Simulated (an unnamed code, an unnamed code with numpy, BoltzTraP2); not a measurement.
# How the level of theory moves the band edges of SiC (Moissanite 3C)

Which level of theory is worth its cost for the band edges of SiC (Moissanite 3C)?

Calculated with the unnamed code; DFT LDA, scalar-relativistic, plane waves, PAW, in the first sound run; inputs show where later runs differ.

Most raw output is cut from this account.

## (1) The structure

Symmetry: F-43m, No. 216, cubic system. Conventional cell: a = 4.358 Å, b = 4.358 Å, c = 4.358 Å, α = 90.00°, β = 90.00°, γ = 90.00°. Nearest to Si lie 4 C at 1.89 Å. Nearest to C lie 4 Si at 1.89 Å. Farther neighbours are not listed.

As a file:

```cif
data_structure
_symmetry_space_group_name_H-M 'F-43m'
_symmetry_Int_Tables_number 216
_cell_length_a 4.3580
_cell_length_b 4.3580
_cell_length_c 4.3580
_cell_angle_alpha 90.000
_cell_angle_beta 90.000
_cell_angle_gamma 90.000
_cell_volume 82.77
loop_
_atom_site_label
_atom_site_type_symbol
_atom_site_symmetry_multiplicity
_atom_site_Wyckoff_symbol
_atom_site_fract_x
_atom_site_fract_y
_atom_site_fract_z
_atom_site_occupancy
Si1 Si 4 a 0.00000 0.00000 0.00000 1
C1 C 4 c 0.25000 0.25000 0.25000 1
```

## (2) Run at the given cell

The cell keeps its given size, so that the results do not carry the functional's error in volume. Symmetry or small forces leave the ions in place.

File input.yaml:

```yaml
crystal:
  lattice:
    - [0.0, 2.179, 2.179]
    - [2.179, 0.0, 2.179]
    - [2.179, 2.179, 0.0]
  atoms:
    - { symbol: Si, position: [0.0, 0.0, 0.0] }
    - { symbol: C, position: [0.75, 0.75, 0.75] }
kpoints:
  mp_grid: { grid: [10, 10, 10] }
hamiltonian:
  xc: lda
scf:
  occupations: { method: gaussian, width: 0.02 }
output:
  forces: true
  stress: true
  eigenvalues: true
  populations: true
```

Started as:

```bash
$ dft run input.yaml --threads 4 --pin off --max-ram 9216MiB --backend cpu --events-out ev --progress --plain --runs-dir out
```

Elapsed: 0.6 s, on 4 threads of Arm Neoverse V1, shared host; peak memory 0.27 GiB; 1.6 s of CPU time.

This step gave:

```
free energy                         : -852.1948 eV
pressure                            : -4.424 GPa
energy per atom                     : -426.0974 eV
volume per atom                     : 10.35 Å³
VBM k                               : 0, 0, 0
CBM k                               : 0, -0.5, -0.5
gap on the ground-state mesh        : 1.317 eV
direct gap on the ground-state mesh : 4.510 eV
```

At this level the gap is 1.32 eV on the k-mesh of the self-consistent run, which can miss the band edges.

## (3) Effective masses

Central differences along 13 directions give the curvature at each extremum. Two step lengths are used, which the caption names.

input.yaml, the sections that differ from step 2:

```yaml
scf:
  occupations: { method: gaussian, width: 0.01 }
  n_extra_bands: 8
output:
  eigenvalues: true
  eigenstates:
    kpoints:
      - [0.0, -0.5, -0.5]
      - [0.0, -0.497225611, -0.497225611]
      - [0.002774389, -0.5, -0.497225611]
      - [0.002774389, -0.497225611, -0.5]
      - [0.001961789, -0.498038211, -0.496076421]
      - [-0.001961789, -0.498038211, -0.5]
      - [0.001961789, -0.496076421, -0.498038211]
      - [-0.001961789, -0.5, -0.498038211]
      [... 98 more points cut here ...]
checkpoint:
  read: start.run
  write: ck
  compress: false
  write_wavefunctions: false
  write_every: 100000
# crystal, kpoints, hamiltonian: as in step 2
```

The job ended after 1.1 s (4 threads; peak memory 0.26 GiB; 3.4 s of CPU time).

This step gave:

* gap: 1.317 eV
* least direct gap at the extrema: 4.51 eV

Principal masses from central differences at 0.008 and 0.03 1/Å; none where several bands meet, where no mass tensor could be fitted or where the gap at the point is too small for a parabola. Band extrema:

```csv
band,point,k1,k2,k3,valleys in the zone,degeneracy,E - E_VBM (eV),direct gap there (eV),m1 (m_e),m2 (m_e),m3 (m_e),DOS mass of one valley (m_e),conductivity mass (m_e),non-parabolicity (1/eV)
conduction,X,0,-0.5,-0.5,3,1,1.317,4.51,0.223,0.223,0.658,0.32,0.286,-
valence,Γ,0,0,0,1,3,0,6.267,-,-,-,-,-,-
```

The refined gap is 1.317 eV, within a few meV of the value on the ground-state mesh. The valence top is threefold here, which spin–orbit coupling would split.

## (4) Self-consistent run, PBE with spin–orbit coupling

This step: DFT PBE, spin-orbit coupling, plane waves, PAW (unnamed code).

input.yaml, the sections that differ from step 3:

```yaml
hamiltonian:
  xc: pbe
  pseudopotentials: { kind: paw_fr }
scf:
  occupations: { method: gaussian, width: 0.01 }
output:
  forces: true
  stress: true
  eigenvalues: true
  populations: true
magnetization:
  noncollinear: true
  spin_orbit: true
# crystal, kpoints: as in step 3
# checkpoint: removed
```

Wall time 1.6 s (4 threads); peak memory 0.36 GiB.

This step gave:

- free energy: -887.1596 eV
- pressure: 3.270 GPa
- energy per atom: -443.5798 eV
- gap on the ground-state mesh: 1.355 eV
- direct gap on the ground-state mesh: 4.539 eV

For the gap on the ground-state mesh, step 2 gave 1.32 eV; this run, with PBE spin-orbit and smearing width 0.01 eV, gives 1.35 eV.

## (5) Curvature at the band edges, PBE with spin–orbit coupling

input.yaml, the sections that differ from step 4:

```yaml
scf:
  occupations: { method: gaussian, width: 0.01 }
  n_extra_bands: 16
output:
  eigenvalues: true
  eigenstates:
    kpoints:
      - [0.0, -0.5, -0.5]
      - [0.0, -0.497225611, -0.497225611]
      - [0.002774389, -0.5, -0.497225611]
      - [0.002774389, -0.497225611, -0.5]
      - [0.001961789, -0.498038211, -0.496076421]
      - [-0.001961789, -0.498038211, -0.5]
      - [0.001961789, -0.496076421, -0.498038211]
      - [-0.001961789, -0.5, -0.498038211]
      [... 98 more points cut here ...]
checkpoint:
  read: start.run
  write: ck
  compress: false
  write_wavefunctions: false
  write_every: 100000
# crystal, kpoints, hamiltonian, magnetization: as in step 4
```

Elapsed: 3.7 s, on 4 threads; peak memory 0.34 GiB; 14 s of CPU time.

Numbers from this step:

```
gap                             : 1.355 eV
valence splittings              : 0.0141 eV below the top, at the valence-band maximum
split-off energy at Γ           : 0.0141 eV
least direct gap at the extrema : 4.539 eV
```

Principal masses from central differences at 0.008 and 0.03 1/Å; none where several bands meet, where no mass tensor could be fitted or where the gap at the point is too small for a parabola. Band extrema:

```csv
band,point,k1,k2,k3,valleys in the zone,degeneracy,E - E_VBM (eV),direct gap there (eV),m1 (m_e),m2 (m_e),m3 (m_e),DOS mass of one valley (m_e),conductivity mass (m_e),non-parabolicity (1/eV)
conduction,X,0,-0.5,-0.5,3,2,1.355,4.539,0.218,0.218,0.631,0.311,0.279,-
valence,Γ,0,0,0,1,4,0,6.209,-,-,-,-,-,-
```

The gap goes from 1.32 eV at the first level to 1.35 eV.

## (6) Self-consistent run, BLYP

This step: DFT BLYP, scalar-relativistic, plane waves, PAW (unnamed code).

input.yaml, the sections that differ from step 5:

```yaml
hamiltonian:
  xc: blyp
scf:
  occupations: { method: gaussian, width: 0.01 }
output:
  forces: true
  stress: true
  eigenvalues: true
  populations: true
  write_density: true
  write_potential: true
  elf: true
  volumetric_format: npy
# crystal, kpoints: as in step 5
# magnetization: removed
# checkpoint: removed
```

Wall time 0.7 s (4 threads); peak memory 0.28 GiB.

Numbers from this step:

* free energy: -891.5226 eV
* pressure: 7.817 GPa
* energy per atom: -445.7613 eV
* gap on the ground-state mesh: 1.701 eV
* direct gap on the ground-state mesh: 4.822 eV

Between step 2 and this run (BLYP and smearing width 0.01 eV) the value for the gap on the ground-state mesh moves from 1.32 eV to 1.70 eV.

## (7) Effective masses, BLYP

Against step 3, at the same geometry, the functional changes.

input.yaml, the sections that differ from step 6:

```yaml
scf:
  occupations: { method: gaussian, width: 0.01 }
  n_extra_bands: 8
output:
  eigenvalues: true
  eigenstates:
    kpoints:
      - [0.0, -0.5, -0.5]
      - [0.0, -0.497225611, -0.497225611]
      - [0.002774389, -0.5, -0.497225611]
      - [0.002774389, -0.497225611, -0.5]
      - [0.001961789, -0.498038211, -0.496076421]
      - [-0.001961789, -0.498038211, -0.5]
      - [0.001961789, -0.496076421, -0.498038211]
      - [-0.001961789, -0.5, -0.498038211]
      [... 98 more points cut here ...]
checkpoint:
  read: start.run
  write: ck
  compress: false
  write_wavefunctions: false
  write_every: 100000
# crystal, kpoints, hamiltonian: as in step 6
```

Total energies of two functionals don't compare.

The job ended after 1.1 s (4 threads; peak memory 0.27 GiB; 3.4 s of CPU time).

Numbers from this step:

```
gap                             : 1.701 eV
least direct gap at the extrema : 4.822 eV
```

Principal masses from central differences at 0.008 and 0.03 1/Å; none where several bands meet, where no mass tensor could be fitted or where the gap at the point is too small for a parabola. Band extrema:

```csv
band,point,k1,k2,k3,valleys in the zone,degeneracy,E - E_VBM (eV),direct gap there (eV),m1 (m_e),m2 (m_e),m3 (m_e),DOS mass of one valley (m_e),conductivity mass (m_e),non-parabolicity (1/eV)
conduction,X,0,-0.5,-0.5,3,1,1.701,4.822,0.233,0.233,0.655,0.329,0.296,-
valence,Γ,0,0,0,1,3,0,6.403,-,-,-,-,-,-
```

The gap goes from 1.32 eV at the first level to 1.70 eV.

## (8) Self-consistent run, r2SCAN

The same cell under r2SCAN, with the cutoff that its files recommend.

This step: DFT r2SCAN, scalar-relativistic, plane waves, PAW (unnamed code).

input.yaml, the sections that differ from step 7:

```yaml
hamiltonian:
  xc: r2scan
scf:
  occupations: { method: gaussian, width: 0.01 }
output:
  forces: true
  stress: true
  eigenvalues: true
  populations: true
# crystal, kpoints: as in step 7
# checkpoint: removed
```

The job ended after 0.97 s (4 threads; peak memory 0.34 GiB).

Numbers from this step:

| Quantity | Value |
| --- | --- |
| free energy | -891.3339 eV |
| pressure | -0.2601 GPa |
| energy per atom | -445.6669 eV |
| gap on the ground-state mesh | 1.714 eV |
| direct gap on the ground-state mesh | 5.046 eV |

Against step 2 (now r2SCAN, cutoff 500 eV and smearing width 0.01 eV), the gap on the ground-state mesh goes from 1.32 to 1.71 eV, the pressure goes from -4.42 GPa to -0.260 GPa and the direct gap on the ground-state mesh goes from 4.51 eV to 5.05 eV.

## (9) Curvature at the band edges, r2SCAN

The geometry of step 7 again, with the functional and the cutoff changed.

input.yaml, the sections that differ from step 8:

```yaml
scf:
  occupations: { method: gaussian, width: 0.01 }
  n_extra_bands: 8
output:
  eigenvalues: true
  eigenstates:
    kpoints:
      - [0.0, -0.5, -0.5]
      - [0.0, -0.497225611, -0.497225611]
      - [0.002774389, -0.5, -0.497225611]
      - [0.002774389, -0.497225611, -0.5]
      - [0.001961789, -0.498038211, -0.496076421]
      - [-0.001961789, -0.498038211, -0.5]
      - [0.001961789, -0.496076421, -0.498038211]
      - [-0.001961789, -0.5, -0.498038211]
      [... 98 more points cut here ...]
checkpoint:
  read: start.run
  write: ck
  compress: false
  write_wavefunctions: false
  write_every: 100000
# crystal, kpoints, hamiltonian: as in step 8
```

The cutoff isn't typed and follows the default for these files.

Wall time 1.6 s (4 threads); peak memory 0.32 GiB.

Numbers from this step:

```yaml
gap: 1.714 eV
least_direct_gap_at_the_extrema: 5.046 eV
```

Principal masses from central differences at 0.008 and 0.03 1/Å; none where several bands meet, where no mass tensor could be fitted or where the gap at the point is too small for a parabola. Band extrema:

```csv
band,point,k1,k2,k3,valleys in the zone,degeneracy,E - E_VBM (eV),direct gap there (eV),m1 (m_e),m2 (m_e),m3 (m_e),DOS mass of one valley (m_e),conductivity mass (m_e),non-parabolicity (1/eV)
conduction,X,0,-0.5,-0.5,3,1,1.714,5.046,0.226,0.226,0.641,0.32,0.288,-
valence,Γ,0,0,0,1,3,0,6.802,-,-,-,-,-,-
```

The gap goes from 1.32 eV at the first level to 1.71 eV.

## (10) Ground state, PBE

This step: DFT PBE, scalar-relativistic, plane waves, PAW (unnamed code).

input.yaml, the sections that differ from step 9:

```yaml
hamiltonian:
  xc: pbe
scf:
  occupations: { method: gaussian, width: 0.01 }
output:
  forces: true
  stress: true
  eigenvalues: true
  populations: true
# crystal, kpoints: as in step 9
# checkpoint: removed
```

The job ended after 0.51 s (4 threads; peak memory 0.28 GiB; 1.6 s of CPU time).

This step gave:

| Item | Value |
| --- | --- |
| free energy | -887.1570 eV |
| pressure | 3.270 GPa |
| energy per atom | -443.5785 eV |
| gap on the ground-state mesh | 1.359 eV |
| direct gap on the ground-state mesh | 4.546 eV |

Against step 8 (now PBE and cutoff 420 eV), the gap on the ground-state mesh goes from 1.71 to 1.36 eV and the direct gap on the ground-state mesh goes from 5.05 eV to 4.55 eV.

## (11) Effective masses, PBE

Against step 9, at the same geometry, the functional and the cutoff change.

input.yaml, the sections that differ from step 10:

```yaml
scf:
  occupations: { method: gaussian, width: 0.01 }
  n_extra_bands: 8
output:
  eigenvalues: true
  eigenstates:
    kpoints:
      - [0.0, -0.5, -0.5]
      - [0.0, -0.497225611, -0.497225611]
      - [0.002774389, -0.5, -0.497225611]
      - [0.002774389, -0.497225611, -0.5]
      - [0.001961789, -0.498038211, -0.496076421]
      - [-0.001961789, -0.498038211, -0.5]
      - [0.001961789, -0.496076421, -0.498038211]
      - [-0.001961789, -0.5, -0.498038211]
      [... 98 more points cut here ...]
checkpoint:
  read: start.run
  write: ck
  compress: false
  write_wavefunctions: false
  write_every: 100000
# crystal, kpoints, hamiltonian: as in step 10
```

It took 0.95 s on 4 threads; peak memory 0.26 GiB; 3.2 s of CPU time.

This step gave:

- gap: 1.359 eV
- least direct gap at the extrema: 4.546 eV

Principal masses from central differences at 0.008 and 0.03 1/Å; none where several bands meet, where no mass tensor could be fitted or where the gap at the point is too small for a parabola. Band extrema:

```csv
band,point,k1,k2,k3,valleys in the zone,degeneracy,E - E_VBM (eV),direct gap there (eV),m1 (m_e),m2 (m_e),m3 (m_e),DOS mass of one valley (m_e),conductivity mass (m_e),non-parabolicity (1/eV)
conduction,X,0,-0.5,-0.5,3,1,1.359,4.546,0.218,0.218,0.631,0.311,0.279,-
valence,Γ,0,0,0,1,3,0,6.214,-,-,-,-,-,-
```

The gap goes from 1.32 eV at the first level to 1.36 eV.

## (12) Ground state, PBEsol

The same cell under PBEsol, so that only the level of theory changes.

This step: DFT PBEsol, scalar-relativistic, plane waves, PAW (unnamed code).

input.yaml, the sections that differ from step 11:

```yaml
hamiltonian:
  xc: pbesol
scf:
  occupations: { method: gaussian, width: 0.01 }
output:
  forces: true
  stress: true
  eigenvalues: true
  populations: true
# crystal, kpoints: as in step 11
# checkpoint: removed
```

The job ended after 0.58 s (4 threads; peak memory 0.28 GiB).

Numbers from this step:

```
free energy                         : -868.7060 eV
pressure                            : -0.1786 GPa
energy per atom                     : -434.3530 eV
gap on the ground-state mesh        : 1.244 eV
direct gap on the ground-state mesh : 4.453 eV
```

Against step 10 (now PBEsol), the gap on the ground-state mesh goes from 1.36 to 1.24 eV and the direct gap on the ground-state mesh goes from 4.55 eV to 4.45 eV.

## (13) Effective masses, PBEsol

The geometry of step 11 again, with the functional changed.

input.yaml, the sections that differ from step 12:

```yaml
scf:
  occupations: { method: gaussian, width: 0.01 }
  n_extra_bands: 8
output:
  eigenvalues: true
  eigenstates:
    kpoints:
      - [0.0, -0.5, -0.5]
      - [0.0, -0.497225611, -0.497225611]
      - [0.002774389, -0.5, -0.497225611]
      - [0.002774389, -0.497225611, -0.5]
      - [0.001961789, -0.498038211, -0.496076421]
      - [-0.001961789, -0.498038211, -0.5]
      - [0.001961789, -0.496076421, -0.498038211]
      - [-0.001961789, -0.5, -0.498038211]
      [... 98 more points cut here ...]
checkpoint:
  read: start.run
  write: ck
  compress: false
  write_wavefunctions: false
  write_every: 100000
# crystal, kpoints, hamiltonian: as in step 12
```

It took 1 s on 4 threads; peak memory 0.26 GiB; 3.3 s of CPU time.

Numbers from this step:

```
gap                             : 1.244 eV
least direct gap at the extrema : 4.453 eV
```

Principal masses from central differences at 0.008 and 0.03 1/Å; none where several bands meet, where no mass tensor could be fitted or where the gap at the point is too small for a parabola. Band extrema:

```csv
band,point,k1,k2,k3,valleys in the zone,degeneracy,E - E_VBM (eV),direct gap there (eV),m1 (m_e),m2 (m_e),m3 (m_e),DOS mass of one valley (m_e),conductivity mass (m_e),non-parabolicity (1/eV)
conduction,X,0,-0.5,-0.5,3,1,1.244,4.453,0.217,0.217,0.638,0.311,0.278,-
valence,Γ,0,0,0,1,3,0,6.167,-,-,-,-,-,-
```

The gap goes from 1.32 eV at the first level to 1.24 eV.

## (14) The levels side by side

This step: a comparison of the levels above (unnamed code with numpy post-processing).

Conductivity masses. Electrons: from the curvature at the edge. Holes: thermal values at 300 K, over all valleys and branches. CPU times add up the ground-state, band and mass runs of each level on shared hosts; where the first level's ground state is a relaxation, they do not compare like with like.

```csv
level,gap (eV),VBM,CBM,electron conductivity mass (mₑ),hole conductivity mass (mₑ),CPU (s)
"LDA, PAW",1.317,Γ,X,0.286,0.577,14
"PBE, spin-orbit coupling, PAW",1.355,Γ,X,0.279,0.595,56
"BLYP, PAW",1.701,Γ,X,0.296,0.607,14
"r2SCAN, PAW",1.714,Γ,X,0.288,0.547,21
"PBE, PAW",1.359,Γ,X,0.279,0.579,13
"PBEsol, PAW",1.244,Γ,X,0.278,0.57,14
```

## (15) What came out

| Quantity | Value |
| --- | --- |
| LDA, PAW | gap 1.32 eV, Γ to X, electron conductivity mass 0.286 mₑ |
| PBE, spin-orbit coupling, PAW | gap 1.35 eV, Γ to X, electron conductivity mass 0.279 mₑ |
| BLYP, PAW | gap 1.70 eV, Γ to X, electron conductivity mass 0.296 mₑ |
| r2SCAN, PAW | gap 1.71 eV, Γ to X, electron conductivity mass 0.288 mₑ |
| PBE, PAW | gap 1.36 eV, Γ to X, electron conductivity mass 0.279 mₑ |
| PBEsol, PAW | gap 1.24 eV, Γ to X, electron conductivity mass 0.278 mₑ |

What this shows: The electron mass moves less than the gap (0.28 to 0.30 mₑ), so the choice among these levels matters little for it. At the common cell the levels leave pressures from -4.4 to 7.8 GPa; each relaxed on its own would give another gap. Spin–orbit coupling changes the gap by 0.00 eV. Every level here is semilocal, and such functionals tend to give gaps that are too small, so their spread is no measure of the error. All levels share one cell, so the differences come from the level of theory, with the cutoffs and files that go with it.

[Launcher and loader lines and one remark on files are left out of these logs.]

[Logs are printed without paths, hosts, clocks, repeated set-up lines and the standing remarks that a program may print on its own settings, such as how far it seeks lower states.]

[Hosts, paths, dates, database ids (printed as entryN), source tags and the programs' standing remarks are cut or masked in the printed files.]
